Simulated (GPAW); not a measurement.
**S K-edge XANES of SiS2 (I-42d)**

How does the S K edge of SiS2 (I-42d) move when the bonds are compressed or stretched?

Calculated with GPAW 26.7.0; X-ray absorption from dipole matrix elements to empty bands, plane-wave PAW LDA.

## (1) The structure

The structure is tetragonal, space group I-42d (No. 122). Conventional cell: a = 5.420 Å, b = 5.420 Å, c = 8.718 Å, α = 90.00°, β = 90.00°, γ = 90.00°. Nearest to S lie 2 Si at 2.13 Å. Nearest to Si lie 4 S at 2.13 Å. Farther neighbours and most contacts between anions are not listed.

As a file:

```cif
data_structure
_symmetry_space_group_name_H-M 'I-42d'
_symmetry_Int_Tables_number 122
_cell_length_a 5.4200
_cell_length_b 5.4200
_cell_length_c 8.7180
_cell_angle_alpha 90.000
_cell_angle_beta 90.000
_cell_angle_gamma 90.000
_cell_volume 256.10
loop_
_atom_site_label
_atom_site_type_symbol
_atom_site_symmetry_multiplicity
_atom_site_Wyckoff_symbol
_atom_site_fract_x
_atom_site_fract_y
_atom_site_fract_z
_atom_site_occupancy
S1 S 8 d 0.25000 0.72720 0.37500 1
Si1 Si 4 a 0.00000 0.50000 0.25000 1
```

## (2) The field without a hole

A plain self-consistent run shows whether there is a gap, which decides the set-up of the core-hole run.

scf.py reads:

```python
import numpy as np
from ase import Atoms
from ase.parallel import parprint, paropen
from gpaw import GPAW, PW, FermiDirac, Mixer, MixerDif, setup_paths
from gpaw.test import gen
setup_paths.insert(0, '.')
gen('S', name='nch1s', xcname='LDA', corehole=(1, 0, 0), write_xml=True)
from gpaw.mpi import world
world.barrier()

atoms = Atoms('S4Si2',
    cell=[[-2.71, 2.71, 4.359],
     [2.71, -2.71, 4.359],
     [2.71, 2.71, -4.359]],
    scaled_positions=[[0.1022, 0.625, 0.9772],
     [0.875, 0.8978, 0.5228],
     [0.6478, 0.125, 0.0228],
     [0.375, 0.3522, 0.4772],
     [0.75, 0.25, 0.5],
     [0, 0, 0]],
    pbc=True)
atoms.calc = calc = GPAW(legacy_gpaw=True, mode=PW(430), xc='LDA', setups={0: 'nch1s'},
    kpts={'size': (5, 5, 5), 'gamma': True}, occupations=FermiDirac(0.05),
    charge=0, mixer=Mixer(0.1, 5, 50), maxiter=150,
    convergence={'density': 0.0001}, txt='scf.txt')
energy = atoms.get_potential_energy() + calc.get_reference_energy()
ef = calc.get_fermi_level()
out = dict(energy=energy, fermi=ef, forces=atoms.get_forces().tolist())
parprint(f'all-electron energy {energy:.4f} eV, Fermi level {ef:.4f} eV')
ev = np.array([[calc.get_eigenvalues(k, s) for k in range(len(calc.get_ibz_k_points()))] for s in range(calc.get_number_of_spins())])
out['homo'], out['lumo'], out['counts'] = ev[ev < ef].max(), ev[ev > ef].min(), sorted(set((ev < ef).sum((0, 2)).tolist()))
out['filled'] = (ev[:, 0] < ef).sum(1).tolist()
import json
with paropen('out.json', 'w') as f:
    json.dump(out, f)
```

On the command line:

```console
$ OMP_NUM_THREADS=1 mpirun -n 2 gpaw python scf.py
```

Numbers of over 12 decimals in the logs are rounded to 6 here.

Log:

```text
Input parameters:
  convergence: {density: 0.0001}
  kpts: {gamma: True,
         size: (5, 5, 5)}
  maxiter: 150
  mixer: {backend: pulay,
          beta: 0.1,
          method: separate,
          nmaxold: 5,
          weight: 50}
  mode: {ecut: 430.0,
         name: pw}
  occupations: {fixmagmom: False,
                name: fermi-dirac,
                width: 0.05}
  setups: {0: nch1s}

Initialize ...

[... PAW data sets ...]

Reference energy: -59015.762140  # eV

Spin-paired calculation

[... convergence settings ...]
Symmetries present (total): 1
  [... symmetry matrices ...]

125 k-points: 5 x 5 x 5 Monkhorst-Pack grid
63 k-points in the irreducible part of the Brillouin zone
       k-points in crystal coordinates                weights
   0:     0.00000000    0.00000000    0.00000000          1/125
   1:     0.00000000    0.00000000    0.20000000          2/125
   2:     0.00000000    0.00000000    0.40000000          2/125
   3:     0.00000000    0.20000000   -0.40000000          2/125
   4:     0.00000000    0.20000000   -0.20000000          2/125
   5:     0.00000000    0.20000000    0.00000000          2/125
   6:     0.00000000    0.20000000    0.20000000          2/125
   7:     0.00000000    0.20000000    0.40000000          2/125
   8:     0.00000000    0.40000000   -0.40000000          2/125
   9:     0.00000000    0.40000000   -0.20000000          2/125
          ...
  62:     0.40000000    0.40000000    0.40000000          2/125

Wave functions: Plane wave expansion
  Cutoff energy: 430.000 eV
  Number of coefficients (min, max): 2565, 2615
  Pulay-stress correction: 0.000000 eV/Ang^3 (de/decut=0.000000)
  Using FFTW library
  Wavefunction extrapolation:
    Improved wavefunction reuse through dual PAW basis

Occupation numbers: Fermi-Dirac:
  width: 0.0500  # eV

Eigensolver
   Davidson(niter=2)

Densities:
  Coarse grid: 28*28*28 grid
  Fine grid: 56*56*56 grid
  Total Charge: 0.000000

Density mixing:
  Method: separate
  Backend: pulay
  Linear mixing parameter: 0.1
  old densities: 5
  Width of damping distribution: 1.1
  Damping of long wavelength oscillations: 50

[... Hamiltonian set-up ...]
Number of atoms: 6
Number of atomic orbitals: 24
Number of bands in calculation: 24
Number of valence electrons: 32
Bands to converge: occupied

... initialized

Initializing position-dependent things.

Density initialized from atomic densities
Creating initial wave functions:
  24 bands from LCAO basis set

               S

        S
            Si

              S

          Si
                     S

Atomic positions and initial magnetic moments

Positions:
   0 S      4.065000    1.231424   -1.089750    ( 0.0000,  0.0000,  0.0000)
   1 S      1.478576    1.355000    5.448750    ( 0.0000,  0.0000,  0.0000)
   2 S     -1.355000    1.478576    3.269250    ( 0.0000,  0.0000,  0.0000)
   3 S      1.231424    1.355000    1.089750    ( 0.0000,  0.0000,  0.0000)
   4 Si     0.000000    2.710000    2.179500    ( 0.0000,  0.0000,  0.0000)
   5 Si     0.000000    0.000000    0.000000    ( 0.0000,  0.0000,  0.0000)

Unit cell:
           periodic     x           y           z      points  spacing
  1. axis:    yes   -2.710000    2.710000    4.359000    28     0.1644
  2. axis:    yes    2.710000   -2.710000    4.359000    28     0.1644
  3. axis:    yes    2.710000    2.710000   -4.359000    28     0.1369

  Lengths:   5.804230   5.804230   5.804230
  Angles:  124.333371 124.333371  82.645144

Effective grid spacing dv^(1/3) = 0.1800

iter:   1   -34.862941
iter:   2   -34.766259   -1.31  -0.95
iter:   3   -34.380399   -1.97  -1.01
iter:   4   -34.356965   -2.34  -1.30
iter:   5   -34.348944   -2.38  -1.57
iter:   6   -34.334499   -3.31  -1.98
iter:   7   -34.330341   -3.45  -2.20
iter:   8   -34.330412c  -4.48  -2.79
iter:   9   -34.330150c  -4.89  -2.83
iter:  10   -34.330121c  -5.95  -3.29
iter:  11   -34.330120c  -7.31  -3.98
iter:  12   -34.330120c  -7.65c -4.08c

Converged after 12 iterations.

Dipole moment: (0.048408, -0.048408, 0.000000) |e|*Ang

Energy contributions relative to reference atoms: (reference = -59015.762140)

Kinetic:        +39.009194
Potential:      -36.356030
External:        +0.000000
XC:             -37.043902
Entropy (-ST):   -0.000000
Local:           +0.060618
SIC:             +0.000000
--------------------------
Free energy:    -34.330120
Extrapolated:   -34.330120

Showing only first 2 kpts
 Kpt  Band  Eigenvalues  Occupancy
  0    14      2.71293    2.00000
  0    15      3.05021    2.00000
  0    16      5.95091    0.00000
  0    17      7.15826    0.00000

  1    14      2.60031    2.00000
  1    15      2.63878    2.00000
  1    16      6.43732    0.00000
  1    17      7.58704    0.00000

Fermi level: 4.25369

Gap: 2.851 eV
Transition (v -> c):
  (s=0, k=17, n=15, [0.20, -0.40, 0.40]) -> (s=0, k=0, n=16, [0.00, 0.00, 0.00])
Direct/indirect transitions are different
Direct gap: 2.901 eV
Transition at: (s=0, k=0, n=15, [0.00, 0.00, 0.00])

Forces in eV/Ang:
  0 S     0.00000    0.10315    0.00000
  1 S    -0.10315    0.00000   -0.00000
  2 S     0.00000   -0.10315   -0.00000
  3 S     0.10315    0.00000    0.00000
  4 Si   -0.00000   -0.00000   -0.00000
  5 Si   -0.00000   -0.00000   -0.00000
Scalar-relativistic atomic LDA calculation for S (Sulfur, Z=16)
Core hole in 1s state (1s occupation: 2.0)
450 radial gridpoints.
|------------------------------------------------|
|------------------------------------------------|
[... the atom generator's iteration count ...]

Energy contributions:
-------------------------
Kinetic:     +398.923399
XC:           -24.210329
Potential:   -772.509196
-------------------------
Total:       -397.796126

state      eigenvalue         ekin         rmax
-----------------------------------------------
1s^2.0 :   -88.078630   121.519046        0.063
2s^2.0 :    -7.745453    18.438857        0.389
2p^6.0 :    -5.751715    17.606302        0.325
3s^2.0 :    -0.634959     2.788351        1.406
3p^4.0 :    -0.261139     1.948270        1.598
-----------------------------------------------
(units: Bohr and Hartree)

Generating PAW setup
Kinetic energy of the core from tauc = 386.637961
Cutoffs:
rc(s)=1.840
rc(p)=1.850
rc(d)=1.700
rc(vbar)=1.720
rc(comp)=1.430
rc(nct)=1.850

Kinetic energy of the core states: 385.553617
Charge: 0.0
Core electrons: 10.0
Valence electrons: 6.0
Pseudo-core charge: 0.059824
Shape function alpha=4.890
Pseudo-electron charge 6.430847
state    eigenvalue         norm
--------------------------------
3s(2) :    -0.634959     1.191395
*s    :     0.365041
3p(4) :    -0.261139     0.997058
*p    :     0.738861
*d    :     0.000000
--------------------------------

Diagonalizing with gridspacing h=0.050

state   all-electron     PAW
-------------------------------
3s:      -0.634959    -0.635587
3p:      -0.261139    -0.261554
*d:                    0.043150
*f:                    0.074695
-------------------------------
all-electron energy -59050.0923 eV, Fermi level 4.2537 eV
```

It took 40 s on 2 MPI ranks of Arm Neoverse V1, shared host; peak memory 0.24 GiB; 79 s of CPU time.

The mesh shows a gap of 2.85 eV, so the hole is first treated in a charged cell, without the excited electron.

## (3) Reference energy of the cell

The photon energy needs a difference of total energies, so the cell and mesh of the coming hole run are first run without a hole.

This run holds the same structure in another cell (a 5.804 → 5.420 Å, b 5.804 → 5.420 Å, α 124.3 → 117.8°, β 124.3 → 62.2°, γ 82.6 → 90.0°).

Changes to scf.py since step 2:

```diff
@@ -11,10 +11,10 @@
 atoms = Atoms('S4Si2',
-    cell=[[-2.71, 2.71, 4.359],
-     [2.71, -2.71, 4.359],
-     [2.71, 2.71, -4.359]],
-    scaled_positions=[[0.1022, 0.625, 0.9772],
-     [0.875, 0.8978, 0.5228],
-     [0.6478, 0.125, 0.0228],
-     [0.375, 0.3522, 0.4772],
-     [0.75, 0.25, 0.5],
+    cell=[[0, -5.42, 0],
+     [-5.42, 0, 0],
+     [2.71, -2.71, -4.359]],
+    scaled_positions=[[0.6478, 0.375, 0.25],
+     [0.375, 0.1022, 0.75],
+     [0.1022, 0.875, 0.25],
+     [0.875, 0.6478, 0.75],
+     [0.75, 0.75, 0.5],
      [0, 0, 0]],
@@ -22,3 +22,3 @@
 atoms.calc = calc = GPAW(legacy_gpaw=True, mode=PW(430), xc='LDA', setups={0: 'nch1s'},
-    kpts={'size': (5, 5, 5), 'gamma': True}, occupations=FermiDirac(0.05),
+    kpts={'size': (4, 4, 4), 'gamma': True}, occupations=FermiDirac(0.02),
     charge=0, mixer=Mixer(0.1, 5, 50), maxiter=150,
```

Log:

```text
Input parameters:
  convergence: {density: 0.0001}
  kpts: {gamma: True,
         size: (4, 4, 4)}
  maxiter: 150
  mixer: {backend: pulay,
          beta: 0.1,
          method: separate,
          nmaxold: 5,
          weight: 50}
  mode: {ecut: 430.0,
         name: pw}
  occupations: {fixmagmom: False,
                name: fermi-dirac,
                width: 0.02}
  setups: {0: nch1s}

Initialize ...

[...]
--------------------------------
3s(2) :    -0.634959     1.191395
*s    :     0.365041
3p(4) :    -0.261139     0.997058
*p    :     0.738861
*d    :     0.000000
--------------------------------

Diagonalizing with gridspacing h=0.050

state   all-electron     PAW
-------------------------------
3s:      -0.634959    -0.635587
3p:      -0.261139    -0.261554
*d:                    0.043150
*f:                    0.074695
-------------------------------
all-electron energy -59050.0919 eV, Fermi level 4.2309 eV
[key lines of the parts left out:]
Converged after 12 iterations.
Dipole moment: (0.048414, 0.048414, 0.000000) |e|*Ang
Free energy:    -34.329740
Fermi level: 4.23091
```

The job ended after 25 s (2 MPI ranks; peak memory 0.22 GiB).

Reference energy: -59050.092 eV with the cores included.

(Continued in part 2 of 3.)

[Banner, clock and machine lines of the logs are left out without a mark of their own.]

[Logs are printed without paths, hosts, clocks, repeated set-up lines and the standing remarks that a program may print on its own settings, such as how far it seeks lower states.]

[Hosts, paths, dates, database ids (printed as entryN), source tags and the programs' standing remarks are cut or masked in the printed files.]

[Lists of maxima count a maximum above −3 eV only where it reaches 4 % of the highest in the window and stands out from its surroundings by 2 % of it (1.5 % where it reaches 55 %); shoulders and weaker maxima are passed over, and of the rest the first, up to two pre-edge ones and the few strongest are named.]
